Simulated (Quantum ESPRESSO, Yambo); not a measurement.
# A GW chain in Yambo: CaF2 (Fluorite), part 3 of 3

Wanted: ground state, empty states, screening and self-energy for CaF2 (Fluorite).

Quantum ESPRESSO 7.5 and Yambo 5.3.0; PBE and many-body steps on it, plane waves. Known limits of the many-body steps: not at the basis limit.

So far. Step 3 (Bands along the symmetry lines): The gap is 7.332 eV, as in the run before at this level. Step 4 (Empty states on the mesh, 6×6×6 mesh, 181 bands): On this mesh the gap is 7.332 eV.

### 6. Screening and self-energy, 6×6×6 mesh, 181 bands, screening to 210.9 eV

Now the one-shot GW correction: screening in the RPA, then the self-energy of the levels asked for.

This step: G0W0 on PBE, plane waves, norm-conserving pseudopotentials.

Contents of gw1.in:

```
HF_and_locXC
gw0
dyson
ppa
em1d
rim_cut
RandQpts= 1000000
RandGvec= 1 RL
EXXRLvcs= 72 Ry
VXCRLvcs= 288 Ry
Chimod= "HARTREE"
% BndsRnXp
 1 | 181 |
%
NGsBlkXp= 15.5 Ry
% LongDrXp
 1 | 1 | 1 |
%
% GbndRnge
 1 | 181 |
%
DysSolver= "n"
ExtendOut
PPAPntXp= 27.21138 eV
% QPkrange
 13 | 13 | 11 | 14 |
 1 | 1 | 11 | 14 |
%
```

On the command line:

```bash
OMP_NUM_THREADS=1 mpirun -n 4 yambo -F gw1.in -J gw1 -C gw1 > gw1.log
```

What it wrote:

```text
 Yambo, version 5.3.0

 [02] CORE Variables Setup
 =========================

  [... cell, symmetries and grids as in the set-up ...]

  [02.05] Energies & Occupations
  ==============================

  [X] === General ===
  [X] Electronic Temperature                        :  0.000000  0.000000 [eV K]
  [X] Bosonic    Temperature                        :  0.000000  0.000000 [eV K]
  [X] Finite Temperature mode                       : no
  [X] El. density                                   :  0.58914E+24 [cm-3]
  [X] Fermi Level                                   :  3.395697 [eV]

  [X] === Gaps and Widths ===
  [X] Conduction Band Min                           :  7.332238 [eV]
  [X] Valence Band Max                              :  0.000000 [eV]
  [X] Filled Bands                                  :  12
  [X] Empty Bands                                   :   13  181
  [X] Direct Gap                                    :  7.584991 [eV]
  [X] Direct Gap localized at k                     :  1
  [X] Indirect Gap                                  :  7.332238 [eV]
  [X] Indirect Gap between kpts                     :  13   1
  [X] Last valence band width                       :  0.829785 [eV]
  [X] 1st conduction band width                     :  2.070350 [eV]

 [03] Transferred momenta grid and indexing
 ==========================================

 IBZ Q-points                                      :  16
 BZ  Q-points                                      :  216

 K/Q-points units:
 rlu = crystal or reduced units; cc = cartesian coordinates; iku = interal k-units

 Q [ 1]         [rlu]:  0.000000  0.000000  0.000000
 Q [ 2]         [rlu]:  0.65164E-17  0.65164E-17  0.16667
 Q [ 3]         [rlu]:  0.13033E-16  0.13033E-16  0.33333
 Q [ 4]         [rlu]: -0.91463E-17 -0.91463E-17 -0.50000
 Q [ 5]         [rlu]: -0.10256E-16  0.16667      0.16667
 Q [ 6]         [rlu]: -0.16281E-16  0.16667      0.33333
 Q [ 7]         [rlu]:  0.35831E-16  0.16667      0.50000
 Q [ 8]         [rlu]: -0.91463E-17  0.16667     -0.33333
 Q [ 9]         [rlu]: -0.13033E-16  0.16667     -0.16667
 Q [10]         [rlu]:  0.22864E-17  0.33333      0.33333
     [... 4 further rows ...]
 Q [15]         [rlu]:  0.166667  0.333333 -0.333333
 Q [16]         [rlu]:  0.166667 -0.500000 -0.333333

 [04] Coloumb potential Random Integration (RIM)
 ===============================================

  [04.01] RIM initialization
  ==========================

  * Diagonal components only detected *

  8 x (sBL volume)        :  0.033418 [a.u.]
  sBZ random points       :  1000000
  Points outside the sBZ  :   7968281
  RL volume               :  0.902294 [a.u.]
  Integrated volume       :  0.905885 [a.u.]

  [04.02] RIM integrals
  =====================

  Gamma point sphere radius             :  0.058427 [a.u.]
  Points outside the sphere             :   800476
  [Int_sBZ(q=0) 1/q^2]*(Vol_sBZ)^(-1/3) =:  7.776341
                                 should be <:  7.795600

  Summary of Coulomb integrals for non-metallic bands |Q|[au] RIM/Bare

  Q [1] 0.100000E-4 0.997530 * Q [2] 0.175727 1.067779
  Q [5] 0.202912 1.066842 * Q [9] 0.286961 1.030576
  Q [6] 0.336492 1.022482 * Q [3] 0.351454 1.020007
  Q [10] 0.405824 1.016898 * Q [8] 0.442237 1.015050
  Q [14] 0.453725 1.013869 * Q [7] 0.497031 1.011980
  Q [11] 0.527181 1.011262 * Q [4] 0.527181 1.011769
  Q [12] 0.573922 1.010572 * Q [15] 0.600222 1.010060
  Q [13] 0.608736 1.009835 * Q [16] 0.641665 1.009137

 [05] Dipoles
 ============

  [05.01] Setup: observables and procedures
  =========================================

 [06] Dynamic Dielectric Matrix (PPA)
 ====================================

 [WR./gw1//ndb.pp]---------------------------------------------------------------
  Brillouin Zone Q/K grids (IBZ/BZ)                :   16  216   16  216
  RL vectors                                       :   3695 [WF]
  Coulomb cutoff potential                         : none
  Electronic Temperature                           :  0.000000 [K]
  Bosonic    Temperature                           :  0.000000 [K]
  PPA    diel. fun.  energies                      : Perdew, Burke & Ernzerhof(X)+Perdew, Burke & Ernzerhof(C)
  wavefunctions                                    : Perdew, Burke & Ernzerhof(X)+Perdew, Burke & Ernzerhof(C)
  Global Gauge                                     : length
  X matrix size                                    :   331
  X band range                                     :    1  181
  X e/h energy range                               : -1.000000 -1.000000 [eV]
  X Time ordering                                  : R
  X Hxc Kernel                                     : HARTREE
  X Drude frequency                                :  0.000000  0.000000
  X poles                                          :  100.0000 [o/o]
  RL vectors in the sum                            :   3695
  [r,Vnl] included                                 : yes
  Field direction                                  :  0.577350E-5  0.577350E-5  0.577350E-5
  BZ energy Double Grid                            : no
  BZ energy DbGd points                            : 0
  BZ Q point size factor                           : -1.000000
  X Optical Averaged directions                    : none

 [07] Local Exchange-Correlation + Non-Local Fock
 ================================================

 [VXC] Plane waves :  22659
 [EXS] Plane waves :  2837

 QP @ state[ 1 ] K range:  1  1
 QP @ state[ 1 ] b range:  11  14
 QP @ state[ 2 ] K range:  13  13
 QP @ state[ 2 ] b range:  11  14

 [xc] Functional : Perdew, Burke & Ernzerhof(X)+Perdew, Burke & Ernzerhof(C)
 [xc] LIBXC used to calculate xc functional
  PP Number of Atomic Species                      :  2
  NLCC RL compoments                               :  22659
  PP Number of Atomic Species                      :  2
  NLCC RL compoments                               :  22659

 [xc] E_xc :  -14.53478 [Ha]
      E_xc :  -29.06955 [Ry]

  Local XC kind (lXC) : Perdew, Burke & Ernzerhof(X)+Perdew, Burke & Ernzerhof(C)
  Non-Local XC kind (nlXC) : Hartree-Fock

  Corrections @ K [1] :  [eV]
 <11|nlXC|11> = -30.34116 -0.20643E-18 <11|lXC|11> = -22.74374  0.000000
 <12|nlXC|12> = -30.34105 -0.53051E-19 <12|lXC|12> = -22.74374 -0.37763E-15
 <13|nlXC|13> = -5.137139  0.30226E-18 <13|lXC|13> = -9.285666  0.94408E-16
 <14|nlXC|14> = -7.274068  0.11875E-18 <14|lXC|14> = -14.76297 -0.37763E-15

  Corrections @ K [13] :  [eV]
 <11|nlXC|11> = -30.12814  0.93456E-17 <11|lXC|11> = -22.57270  0.75527E-15
 <12|nlXC|12> = -30.75586 -0.18892E-18 <12|lXC|12> = -23.18219  0.18882E-15
 <13|nlXC|13> = -7.394418  0.26754E-18 <13|lXC|13> = -13.31176  0.47204E-16
 <14|nlXC|14> = -8.419542 -0.10012E-18 <14|lXC|14> = -15.90138  0.18882E-15

 [08] Dyson equation: Newton solver
 ==================================

  [08.01] G0W0 (W PPA)
  ====================

  [  GW  ] Bands range     :    1  181
  [GW/PPA] G damping       :  0.100000 [eV]

  QP @ state[ 1 ] K range:  1  1
  QP @ state[ 1 ] b range:  11  14
  QP @ state[ 2 ] K range:  13  13
  QP @ state[ 2 ] b range:  11  14

   Sc/G bands                                       :    1  181
   Sc/G damping                                     :  0.100000 ev
   Sc bands terminator                              : no
   Sx RL components                                 :  2837

   QP @ state[ 1 ] K range                          :  1  1
   QP @ state[ 1 ] b range                          :  11  14
   QP @ state[ 2 ] K range                          :  13  13
   QP @ state[ 2 ] b range                          :  11  14
   GF energies kind                                 : Perdew, Burke & Ernzerhof(X)+Perdew, Burke & Ernzerhof(C)
   GF WF`s kind                                     : Perdew, Burke & Ernzerhof(X)+Perdew, Burke & Ernzerhof(C)
   Xs energies kind                                 : Perdew, Burke & Ernzerhof(X)+Perdew, Burke & Ernzerhof(C)
   Xs WF`s kind                                     : Perdew, Burke & Ernzerhof(X)+Perdew, Burke & Ernzerhof(C)

 [11] Game Over & Game summary
```

This step gave:

| Item | Value |
| --- | --- |
| G0W0 gap on the points computed | 10.35 eV |
| starting gap on the mesh | 7.332 eV |
| k of the valence top | 0, -0.5, -0.5 |
| k of the conduction bottom | 0, 0, 0 |
| least direct G0W0 gap on the computed points | 10.67 eV |
| Z at the valence top | 0.8117 |
| Z at the conduction bottom | 0.8889 |

The gap on the mesh goes from 7.33 eV to 10.35 eV, a correction of +3.02 eV.

Limits: finite bands, cutoff and mesh. v1 is the top filled band, c1 the lowest empty one. The levels before and after the correction (eV, zero at the valence-band top of each column):

```csv
,conduction bottom,valence top
Kohn-Sham,7.33,0.00
G0W0,10.35,0.00
```

```csv
,level,energy (eV)
Kohn-Sham,Γ v2-v1,-0.253
Kohn-Sham,Γ c1,7.332
Kohn-Sham,Γ c2,9.190
Kohn-Sham,(0 -0.5 -0.5) v2,-0.358
Kohn-Sham,(0 -0.5 -0.5) v1,0.000
Kohn-Sham,(0 -0.5 -0.5) c1,8.145
Kohn-Sham,(0 -0.5 -0.5) c2,9.541
G0W0,Γ v2-v1,-0.320
G0W0,Γ c1,10.354
G0W0,Γ c2,14.296
G0W0,(0 -0.5 -0.5) v2,-0.411
G0W0,(0 -0.5 -0.5) v1,0.000
G0W0,(0 -0.5 -0.5) c1,12.491
G0W0,(0 -0.5 -0.5) c2,14.680
```

### 7. Where the time went

Times are wall times on the hardware named with each run, good to a factor of about two.

```csv
step,time,memory (GiB)
ground state,3.9 s,0.24
bands along the symmetry lines,3.9 s,0.21
empty states on the mesh,18 s,0.37
```

### 8. What came out

| Quantity | Value |
| --- | --- |
| PBE gap | 7.33 eV, indirect |
| G0W0 gap on the mesh | 10.35 eV |
| GW settings | 6×6×6 mesh, 181 bands, screening to 210.9 eV, Godby-Needs plasmon pole |
| known limits | not at the basis limit |

In words: G0W0 moves the gap on the mesh from 7.33 eV to 10.35 eV (+3.02 eV), with Z of 0.81 and 0.89 at the edges. Only 2 of the mesh's irreducible points were corrected, so a valley elsewhere could overtake. The dearest step here is «screening and self-energy». Bands and cutoff are finite, so the gap is not at the basis limit. The miss can reach some tenths of an eV and take either sign; the mesh is an error of its own. In the G0W0 run levels were corrected at 2 k points alone, so a gap called «on the mesh» is the least over those, and an edge elsewhere would be missed.

[Paths, hosts, dates, memory and timing lines, banners, echoed tables and standing remarks are left out of the program output.]

[Logs are printed without paths, hosts, clocks, repeated set-up lines and the standing remarks that a program may print on its own settings, such as how far it seeks lower states.]

[Runs of the session that timed out or met a known fault of the program may be left out.]

[Hosts, paths, dates, database ids (printed as entryN), source tags and the programs' standing remarks are cut or masked in the printed files.]
